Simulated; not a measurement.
## NbC (Niobocarbide, Fm-3m) under uniaxial strain along [001]

Aim: how do the optical modes of NbC (Niobocarbide, Fm-3m) shift and split under this strain?

Program: an electronic-structure code. Level of theory: DFT LDA, scalar-relativistic, plane waves, PAW; PAW set soft_1. Results are calculated unless marked as measured.

### Step 1. The starting structure

The structure is cubic, space group Fm-3m (No. 225). The conventional cell has a = 4.469 Å, b = 4.469 Å, c = 4.469 Å, α = 90.00°, β = 90.00°, γ = 90.00°. Nearest to C lie 6 Nb at 2.23 Å. Nb has 6 C at 2.23 Å nearest. Farther neighbours are not listed.

As a file:

```cif
data_structure
_symmetry_space_group_name_H-M 'Fm-3m'
_symmetry_Int_Tables_number 225
_cell_length_a 4.4691
_cell_length_b 4.4691
_cell_length_c 4.4691
_cell_angle_alpha 90.000
_cell_angle_beta 90.000
_cell_angle_gamma 90.000
_cell_volume 89.26
loop_
_atom_site_label
_atom_site_type_symbol
_atom_site_symmetry_multiplicity
_atom_site_Wyckoff_symbol
_atom_site_fract_x
_atom_site_fract_y
_atom_site_fract_z
_atom_site_occupancy
C1 C 4 b 0.50000 0.00000 0.00000 1
Nb1 Nb 4 a 0.00000 0.00000 0.00000 1
```

### Step 2. A rough relaxation first

The start is far from rest, so a relaxation with loose tolerances brings it close first.

Contents of input.yaml:

```yaml
crystal:
  lattice:
    - [0.0, 2.23455, 2.23455]
    - [2.23455, 0.0, 2.23455]
    - [2.23455, 2.23455, 0.0]
  atoms:
    - { symbol: C, position: [0.5, 0.5, 0.5] }
    - { symbol: Nb, position: [0.0, 0.0, 0.0] }
kpoints:
  mp_grid: { grid: [8, 8, 8] }
hamiltonian:
  xc: lda
  pseudopotentials: { kind: paw, paw: { folder: soft_1 }, xc_functional: pbe }
scf:
  occupations: { method: gaussian, width: 0.1 }
output:
  forces: true
  stress: true
  eigenvalues: true
relax:
  adjacent_minimum: "off"
  f_tol: 0.05
  max_steps: 80
  cell: { stress_tol: 0.5 }
```

Launch:

```bash
dft run input.yaml --threads 4 --pin off --max-ram 10240MiB --backend cpu --events-out ev --progress --plain --runs-dir out
```

Numbers of over 12 decimals in the logs are rounded to 6 here.

Output:

```text
The last accepted step is kept in <dir> (removed where the run ends without a failure and the disk answers)
Engine: dft, aarch64-unknown-linux-gnu
Pseudopotentials: kind: paw
Pseudopotential: C, paw, valence charge 4, recommended cutoff 420 eV (normal), soft_1/C.paw
Pseudopotential: Nb, paw, valence charge 13, recommended cutoff 420 eV (normal), soft_1/Nb.paw
Functional definition: SPW92
[...]
--- Relaxed structure (3 steps of the walk, 3 accepted, 1 SCFs on fresh bases) ---
  F+E_penalty+E_count = -4686.86165543 eV   max|allowed force component| = 1.617e-29 eV/Å   (the final SCF, on the basis selected at the relaxed cell)
  cell:  # Å, volume = 21.7095 Å³
    - [0, 2.214149, 2.214149]
    - [2.214149, 0, 2.214149]
    - [2.214149, 2.214149, 0.0]
  atoms:
    - { symbol: C, position: [0.500000, 0.500000, 0.500000] }
    - { symbol: Nb, position: [0, 0, 0] }
[key lines of the parts left out:]
SCF converged after 7 iterations
Free energy (F): -4686.861655 eV
Fermi energy:    19.254698 eV
P = ⅓ Tr σ = -0.2707 GPa (-2.707 kbar)
```

Wall time 1.3 s (4 threads of Arm Neoverse V1, shared host); peak memory 0.28 GiB; 4 s of CPU time.

The steps of the relaxation:

```
step  energy less that of the first step (eV)  largest force component (eV/Å)  pressure (GPa)  volume (Å³)
   1                                   0.0000                          0.0000           -8.89        22.32
   2                                  -0.0133                          0.0000            5.28        21.37
   3                                  -0.0183                          0.0000           -0.23        21.71
  4*                                  -0.0177                          0.0000           -0.27        21.71
```

Relaxation steps marked * repeat the geometry before them on a plane-wave basis chosen anew for their cell, so energy and pressure can jump there.

The run keeps the 48 symmetry operations that it works with, so distortions that break them were not tested.

| conventional cell, symmetrised | before | after | change |
| --- | --- | --- | --- |
| a (Å) | 4.469 | 4.428 | -0.9 % |
| b (Å) | 4.469 | 4.428 | -0.9 % |
| c (Å) | 4.469 | 4.428 | -0.9 % |
| volume (Å³/atom) | 11.16 | 10.85 | -2.7 % |

Final coordinates:

```cif
data_structure
_symmetry_space_group_name_H-M 'P 1'
_symmetry_Int_Tables_number 1
_cell_length_a 3.1313
_cell_length_b 3.1313
_cell_length_c 3.1313
_cell_angle_alpha 60.000
_cell_angle_beta 60.000
_cell_angle_gamma 60.000
_cell_volume 21.71
loop_
_atom_site_label
_atom_site_type_symbol
_atom_site_fract_x
_atom_site_fract_y
_atom_site_fract_z
_atom_site_occupancy
C1 C 0.50000 0.50000 0.50000 1
Nb2 Nb 0.00000 0.00000 0.00000 1
```

This step gave:

* pressure: -0.2707 GPa
* volume per atom: 10.85 Å³
* gap on the k-mesh: 0 eV

In this step the volume went from 11.16 to 10.85 Å³/atom.

### Step 3. Bringing the structure to rest

The cell and atoms are relaxed, since residual forces and stress would shift the frequencies.

input.yaml, the sections that differ from step 2:

```yaml
crystal:
  lattice:
    - [0.0, 2.2141489242, 2.2141489242]
    - [2.2141489242, 0.0, 2.2141489242]
    - [2.2141489242, 2.2141489242, 0.0]
  atoms:
    - { symbol: C, position: [0.5, 0.5, 0.5] }
    - { symbol: Nb, position: [0.0, 0.0, 0.0] }
kpoints:
  mp_grid: { grid: [16, 16, 16] }
relax:
  adjacent_minimum: "off"
  f_tol: 0.005
  max_steps: 80
  cell: { stress_tol: 0.05 }
# hamiltonian, scf, output: as in step 2
```

Output:

```text
[...]
Crystal: 2 atoms, lattice volume = 21.710 Å³
Basis set: ecut = 420 eV, 411 PW (Γ)
Bands: 13, of which v1, the nominal top of the filled ones, is band 9 counted from 1 (8 counted from 0)
Symmetry: 48 space group operations
[...]
k-points: 145 of 4096
[...]
k-point 144: bands = [... 5 lower, 14.3861, 14.7012, 14.7012, 20.7188, 20.7188, 22.5283, 24.5471, 24.8879]
--- Relaxed structure (3 steps of the walk, 3 accepted, 1 SCFs on fresh bases) ---
[...]
cell:  # Å, volume = 21.6903 Å³
    - [0, 2.213495, 2.213495]
    - [2.213495, 0, 2.213495]
    - [2.213495, 2.213495, 0]
  atoms:
    - { symbol: C, position: [0.5, 0.5, 0.5] }
    - { symbol: Nb, position: [0, 0, 0] }
[key lines of the parts left out:]
SCF converged after 7 iterations
Free energy (F): -4686.868604 eV
Fermi energy:    19.111645 eV
P = ⅓ Tr σ = -0.0015 GPa (-0.015 kbar)
```

The job ended after 3.4 s (4 threads; peak memory 0.34 GiB).

Little changed from the start: no atom moved by 0.005 Å and no cell edge by 0.1 %.

Numbers from this step:

```yaml
pressure: -0.001528 GPa
```

In this step the volume went from 10.85 to 10.85 Å³/atom.

### Step 4. Tight relaxation

Phonons need small forces and stress, so the relaxation is finished with tight tolerances on 16×16×16 k points.

input.yaml, the sections that differ from step 3:

```yaml
crystal:
  lattice:
    - [0.0, 2.2134951934, 2.2134951934]
    - [2.2134951934, 0.0, 2.2134951934]
    - [2.2134951934, 2.2134951934, 0.0]
  atoms:
    - { symbol: C, position: [0.5, 0.5, 0.5] }
    - { symbol: Nb, position: [0.0, 0.0, 0.0] }
scf:
  occupations: { method: methfessel_paxton, width: 0.2 }
relax:
  adjacent_minimum: "off"
  f_tol: 0.001
  max_steps: 60
  cell: { stress_tol: 0.01 }
# kpoints, hamiltonian, output: as in step 3
```

Output:

```text
[...]
Crystal: 2 atoms, lattice volume = 21.690 Å³
Basis set: ecut = 420 eV, 411 PW (Γ)
Bands: 13, of which v1, the nominal top of the filled ones, is band 9 counted from 1 (8 counted from 0)
Symmetry: 48 space group operations
[...]
k-points: 145 of 4096
[...]
k-point 144: bands = [... 5 lower, 14.3873, 14.7025, 14.7025, 20.7203, 20.7203, 22.5300, 24.5490, 24.8900, ... 4 higher]
--- Relaxed structure (2 steps of the walk, 2 accepted, 1 SCFs on fresh bases) ---
[...]
cell:  # Å, volume = 21.6888 Å³
    - [0.0, 2.213445, 2.213445]
    - [2.213445, 0, 2.213445]
    - [2.213445, 2.213445, 0]
  atoms:
    - { symbol: C, position: [0.5, 0.5, 0.5] }
    - { symbol: Nb, position: [0, 0, 0] }
[key lines of the parts left out:]
SCF converged after 4 iterations
Free energy (F): -4686.866818 eV
Fermi energy:    19.119380 eV
P = ⅓ Tr σ = 0.0073 GPa (0.073 kbar)
```

Wall time 2.9 s (4 threads); peak memory 0.34 GiB; 10 s of CPU time.

Little changed from the start: no atom moved by 0.005 Å and no cell edge by 0.1 %.

Numbers from this step:

* pressure: 0.007305 GPa
* volume per atom: 10.84 Å³

The forces vanish by symmetry and the pressure is 0.007 GPa, within the tolerances set. The cell now holds 10.84 Å³/atom.

### Step 5. Modes at rest

The force constants come from the linear response of the density to a displacement.

The modes at rest are the reference of the series.

input.yaml, the sections that differ from step 4:

```yaml
crystal:
  lattice:
    - [0.0, 2.2134451108, 2.2134451108]
    - [2.2134451108, 0.0, 2.2134451108]
    - [2.2134451108, 2.2134451108, 0.0]
  atoms:
    - { symbol: C, position: [0.5, 0.5, 0.5] }
    - { symbol: Nb, position: [0.0, 0.0, 0.0] }
output:
  eigenvalues: true
phonons:
  method: dfpt
# kpoints, hamiltonian, scf: as in step 4
# relax: removed
```

Output:

```text
[...]
Crystal: 2 atoms, lattice volume = 21.689 Å³
Basis set: ecut = 420 eV, 411 PW (Γ), exchange–correlation on 48×48×48 points (8 copies of the dense FFT grid, shifted against one another)
Bands: 13, of which v1, the nominal top of the filled ones, is band 9 counted from 1 (8 counted from 0)
Symmetry: 48 space group operations
k-points: 349 of 4096 (irreducible under 8 space group operations, time reversal used)
[...]
SCF iter   1: F=—  HF=-4689.125387 eV  |F-HF|=—  |Δ(HF+E_count)|=         —  Δρ=1.68e-1  dr2=8.72e0  ethr=3.10e-3  ⟨swp⟩=5.0  Hψ=48773  notcnv=0  defer=4
[...]
SCF iter   9: F=-4686.866818 eV  HF=-4686.866818 eV  |F-HF|=2.73e-12  |Δ(HF+E_count)|=  3.64e-12  S|Δr|=    0.00e0  Δρ=1.32e-7  dr2=5.40e-12  ethr=1.00e-12  ⟨swp⟩=10.5  Hψ=29925  notcnv=0
SCF 1 converged in 9 iterations: F = -4686.866818 eV  dr2 = 5.40e-12
[...]
DFPT response loops at Γ: preconditioner auto → Kerker (q_TF=auto, 2.620 Å⁻¹) (partly filled bands, converged f_vac=0.000); β = 1.00, the filter's whole step (`scf.mixing.beta` (0.50) is not read by the response loops under this deck's `scf.mixing.preconditioner`; to damp them name `kerker` or `kerker_dos`, under which they read `scf.mixing.beta`, and type it under 1.00, their step now; both keys bind the ground state too); Broyden in place of MSR1
SCF converged after 9 iterations
[...]
Free energy (F): -4686.866818 eV
[...]
Internal energy: -4686.866613 eV  (E = F + TS)
E sigma→0 (E₀):  -4686.866767 eV
Entropy (-TS):   -0.000205 eV (-0.103 meV/atom)
Fermi energy:    19.119379 eV
Step filling:    the computed levels leave a gap of 0.0000 eV = 0.0 smearing widths at the electron count; against every level under it full and every level over it empty, smearing changes F+E_penalty+E_count by +0.083 meV and its σ→0 estimate by +0.134 meV
[...]
--- Band table (eV; the first three rows and the last of 349) ---
  k-point 0: bands = [... 5 lower, 17.7537, 17.7537, 17.7537, 18.9015, 18.9015, 18.9015, 19.5144, 19.5144, ... 4 higher]
  k-point 1: bands = [... 5 lower, 17.2885, 17.5909, 17.5909, 18.3031, 18.3031, 19.1765, 20.4791, 20.4791, ... 4 higher]
  k-point 2: bands = [... 5 lower, 16.3973, 16.7940, 16.7940, 18.3729, 18.3729, 19.5700, 21.8054, 21.8054, ... 4 higher]
  k-point 348: bands = [... 5 lower, 14.3873, 14.7025, 14.7025, 20.7203, 20.7203, 22.5300, 24.5490, 24.8900, ... 4 higher]
--- Phonons (Γ-DFPT): 2 representative perturbations + reference, on 349 of 4096 k-points (Σ response iterations 6) ---
  k mesh reduced under 8 symmetry operations, with k and −k counted as one. Each operation leaves every solved perturbation unchanged. A smaller set is not used because it would not reduce the number of displacements times k-points to solve
  ASR residual: 9.302e-5 → 0.000e0 eV/Å²; symmetrization residual: 1.277e-8 eV/Å²
  ASR residual per site (eV/Å²): 2.25e-5 9.30e-5
  Γ frequencies (cm⁻¹): 0.00 0.00 0.00 554.57 554.57 554.57
  non-analytic LO–TO correction: not included (Born effective charges unavailable; polar crystals: no LO–TO splitting at Γ)
```

The job ended after 9 s (4 threads; peak memory 0.58 GiB).

This step gave:

```yaml
sum_rule_residual_before_enforcement: 9.30e-5 eV/Å²
point_group: m-3m
highest_optical_mode_at_the_zone_centre_no_lo_to_term: 554.6 cm⁻¹
lowest_optical_zone_centre_mode: 554.6 cm⁻¹
```

Patterns of degenerate modes are one choice out of their space. The modes at Γ (shares of kinetic energy by element, %):

| mode | frequency (cm⁻¹) | symmetry | C % | Nb % |
| --- | --- | --- | --- | --- |
| 1 | 0.0 | acoustic | 11 | 89 |
| 2 | 0.0 | acoustic | 11 | 89 |
| 3 | 0.0 | acoustic | 11 | 89 |
| 4 | 554.6 | T1u | 89 | 11 |
| 5 | 554.6 | T1u | 89 | 11 |
| 6 | 554.6 | T1u | 89 | 11 |

Displacements in mode 4 (554.6 cm⁻¹), the largest set to 1:
```
C1   0.00  0.00  1.00
Nb2  0.00  0.00 -0.13
```

Before it was imposed, the acoustic sum rule was missed by 9.3e-5 eV/Å². Small misses are needed for a sound result but don't prove that mesh and cutoff are converged. The lowest optical mode is real, 555 cm⁻¹.

### Step 6. Relaxation of a member: uniaxial strain of +4 % along [001]

The cell takes a uniaxial strain of +4 % along [001]. The strained length and the angles are held, while the rest of the cell and the atoms relax.

input.yaml, the sections that differ from step 5:

```yaml
crystal:
  lattice:
    - [0.0, 2.2045552513, 2.3019829152]
    - [2.2045552513, 0.0, 2.3019829152]
    - [2.2045552513, 2.2045552513, 0.0]
  atoms:
    - { symbol: C, position: [0.5, 0.5, 0.5] }
    - { symbol: Nb, position: [0.0, 0.0, 0.0] }
  conventional_axes: [[-1, 1, 1], [1, -1, 1], [1, 1, -1]]
output:
  forces: true
  stress: true
  eigenvalues: true
relax:
  adjacent_minimum: "off"
  f_tol: 0.001
  max_steps: 60
  cell: { stress_tol: 0.01, fix: [c, angles] }
# kpoints, hamiltonian, scf: as in step 5
# phonons: removed
```

Output:

```text
[...]
Crystal: 2 atoms, lattice volume = 22.376 Å³
Basis set: ecut = 420 eV, 427 PW (Γ)
Bands: 13, of which v1, the nominal top of the filled ones, is band 9 counted from 1 (8 counted from 0)
Symmetry: 16 space group operations
[...]
k-points: 349 of 4096
[...]
k-point 348: bands = [... 5 lower, 14.3691, 14.3883, 17.4203, 17.4203, 20.5130, 21.7445, 21.7445, 24.6980]
--- Relaxed structure (3 steps of the walk, 3 accepted, 1 SCFs on fresh bases) ---
[...]
cell:  # Å, volume = 22.3151 Å³
    - [0.0, 2.201573, 2.3019829152]
    - [2.201573, 0.0, 2.3019829152]
    - [2.201573, 2.201573, 0.0]
  atoms:
    - { symbol: C, position: [0.500000, 0.500000, 0.5] }
    - { symbol: Nb, position: [0, 0, 0] }
[key lines of the parts left out:]
SCF converged after 5 iterations
Free energy (F): -4686.799916 eV
Fermi energy:    18.542921 eV
P = ⅓ Tr σ = -7.6613 GPa (-76.613 kbar)
```

Wall time 6.7 s (4 threads); peak memory 0.41 GiB.

Relaxation path:

```csv
step,energy less that of the first step (eV),largest force component (eV/Å),pressure (GPa),volume (Å³)
1,0.0000,0.0000,-8.54,22.38
2,-0.0003,0.0000,-7.39,22.30
3,-0.0003,0.0000,-7.66,22.32
4*,-0.0002,0.0000,-7.66,22.32
```

Relaxation steps marked * repeat the geometry before them on a plane-wave basis chosen anew for their cell, so energy and pressure can jump there.

Forces are held to the 16 operations that the run works with; a distortion that breaks them can't arise in this run.

```csv
"conventional cell, symmetrised",before,after,change
a (Å),3.118,3.113,-0.1 %
b (Å),3.118,3.113,-0.1 %
c (Å),4.604,4.604,-0.0 %
volume (Å³/atom),11.19,11.16,-0.3 %
```

The relaxed structure:

```cif
data_structure
_symmetry_space_group_name_H-M 'P 1'
_symmetry_Int_Tables_number 1
_cell_length_a 3.1853
_cell_length_b 3.1853
_cell_length_c 3.1135
_cell_angle_alpha 60.743
_cell_angle_beta 60.743
_cell_angle_gamma 58.514
_cell_volume 22.32
loop_
_atom_site_label
_atom_site_type_symbol
_atom_site_fract_x
_atom_site_fract_y
_atom_site_fract_z
_atom_site_occupancy
C1 C 0.50000 0.50000 0.50000 1
Nb2 Nb 0.00000 0.00000 0.00000 1
```

Numbers from this step:

```
pressure        : -7.661 GPa
volume per atom : 11.16 Å³
```

The forces vanish by symmetry.

### Step 7. Modes of this member: uniaxial strain of +4 % along [001]

The zone-centre modes follow for uniaxial strain of +4 % along [001].

input.yaml, the sections that differ from step 6:

```yaml
crystal:
  lattice:
    - [0.0, 2.2015730251, 2.3019829152]
    - [2.2015730251, 0.0, 2.3019829152]
    - [2.2015730251, 2.2015730251, 0.0]
  atoms:
    - { symbol: C, position: [0.5, 0.5, 0.5] }
    - { symbol: Nb, position: [0.0, 0.0, 0.0] }
output:
  eigenvalues: true
phonons:
  method: dfpt
# kpoints, hamiltonian, scf: as in step 6
# relax: removed
```

Output:

```text
zone centre: on kpoints.mp_grid the ground state, and the responses unless they are solved on pairs of k-points, stand on 621 of the mesh's 4096 k-points, reduced under 8 symmetry operations, with k and −k counted as one. Each operation leaves every solved displacement unchanged or reverses it
[...]
Crystal: 2 atoms, lattice volume = 22.315 Å³
Basis set: ecut = 420 eV, 427 PW (Γ), exchange–correlation on 48×48×48 points (8 copies of the dense FFT grid, shifted against one another)
Bands: 13, of which v1, the nominal top of the filled ones, is band 9 counted from 1 (8 counted from 0)
Symmetry: 16 space group operations
k-points: 621 of 4096 (irreducible under 8 space group operations)
[...]
SCF iter   1: F=—  HF=-4689.056395 eV  |F-HF|=—  |Δ(HF+E_count)|=         —  Δρ=1.64e-1  dr2=8.78e0  ethr=3.10e-3  ⟨swp⟩=5.0  Hψ=38839  notcnv=0
[...]
SCF iter  10: F=-4686.799917 eV  HF=-4686.799917 eV  |F-HF|=9.09e-13  |Δ(HF+E_count)|=  7.28e-12  S|Δr|=    0.00e0  Δρ=3.41e-8  dr2=3.50e-13  ethr=1.00e-12  ⟨swp⟩=5.0  Hψ=31200  notcnv=0
SCF 1 converged in 10 iterations: F = -4686.799917 eV  dr2 = 3.50e-13
[...]
SCF converged after 10 iterations
[...]
Free energy (F): -4686.799917 eV
[...]
Internal energy: -4686.798647 eV  (E = F + TS)
E sigma→0 (E₀):  -4686.799599 eV
Entropy (-TS):   -0.001270 eV (-0.635 meV/atom)
Fermi energy:    18.542921 eV
[...]
--- Band table (eV; the first three rows and the last of 621) ---
  k-point 0: bands = [... 5 lower, 16.8882, 17.3757, 17.3757, 18.1664, 18.3961, 18.3961, 18.5651, 19.1339, ... 4 higher]
  k-point 1: bands = [... 5 lower, 16.6551, 16.9257, 17.2192, 17.6644, 17.8149, 18.5966, 19.5575, 20.0645, ... 4 higher]
  k-point 2: bands = [... 5 lower, 15.8523, 16.1157, 16.3892, 17.7381, 17.8918, 18.9699, 20.8088, 21.3859, ... 4 higher]
  k-point 620: bands = [... 5 lower, 14.3691, 14.3883, 17.4203, 17.4203, 20.5130, 21.7445, 21.7445, 24.6980, ... 4 higher]
[...]
ASR residual: 2.837e-5 → 0.000e0 eV/Å²; symmetrization residual: 7.497e-7 eV/Å²
  ASR residual per site (eV/Å²): 1.32e-5 2.84e-5
  Γ frequencies (cm⁻¹): 0.00 0.00 0.00 419.08 566.19 566.19
[...]
```

It took 22 s on 4 threads; peak memory 0.81 GiB; 83 s of CPU time.

Numbers from this step:

```
sum-rule residual before enforcement                    : 2.84e-5 eV/Å²
point group                                             : 4/mmm
highest optical mode at the zone centre (no LO-TO term) : 566.2 cm⁻¹
lowest optical zone-centre mode                         : 419.1 cm⁻¹
```

Patterns of degenerate modes are one choice out of their space. Modes at Γ, with each element's share of the kinetic energy:

```csv
mode,frequency (cm⁻¹),symmetry,C %,Nb %
1,0.0,acoustic,11,89
2,0.0,acoustic,11,89
3,0.0,acoustic,11,89
4,419.1,A2u,89,11
5,566.2,Eu,89,11
6,566.2,Eu,89,11
```

Displacements in mode 4 (419.1 cm⁻¹), the largest set to 1:
```
C1   0.00  0.00  1.00
Nb2  0.00  0.00 -0.13
```

Displacements in mode 5 (566.2 cm⁻¹), the largest set to 1:
```
C1   0.00  1.00  0.00
Nb2  0.00 -0.13  0.00
```

The lowest optical mode is real, 419 cm⁻¹, and the highest lies at 566.2 cm⁻¹.

Between step 5 and this run (strain 4 %) the value for the highest optical mode at the zone centre (no LO-TO term) moves from 555 cm⁻¹ to 566 cm⁻¹ (+2 %).

(Part 1 of 2 ends here.)

[Logs are printed without paths, hosts, clocks, repeated set-up lines and the standing remarks that a program may print on its own settings, such as how far it seeks lower states.]

[Hosts, paths, dates, database ids (printed as entryN), source tags and the programs' standing remarks are cut or masked in the printed files.]
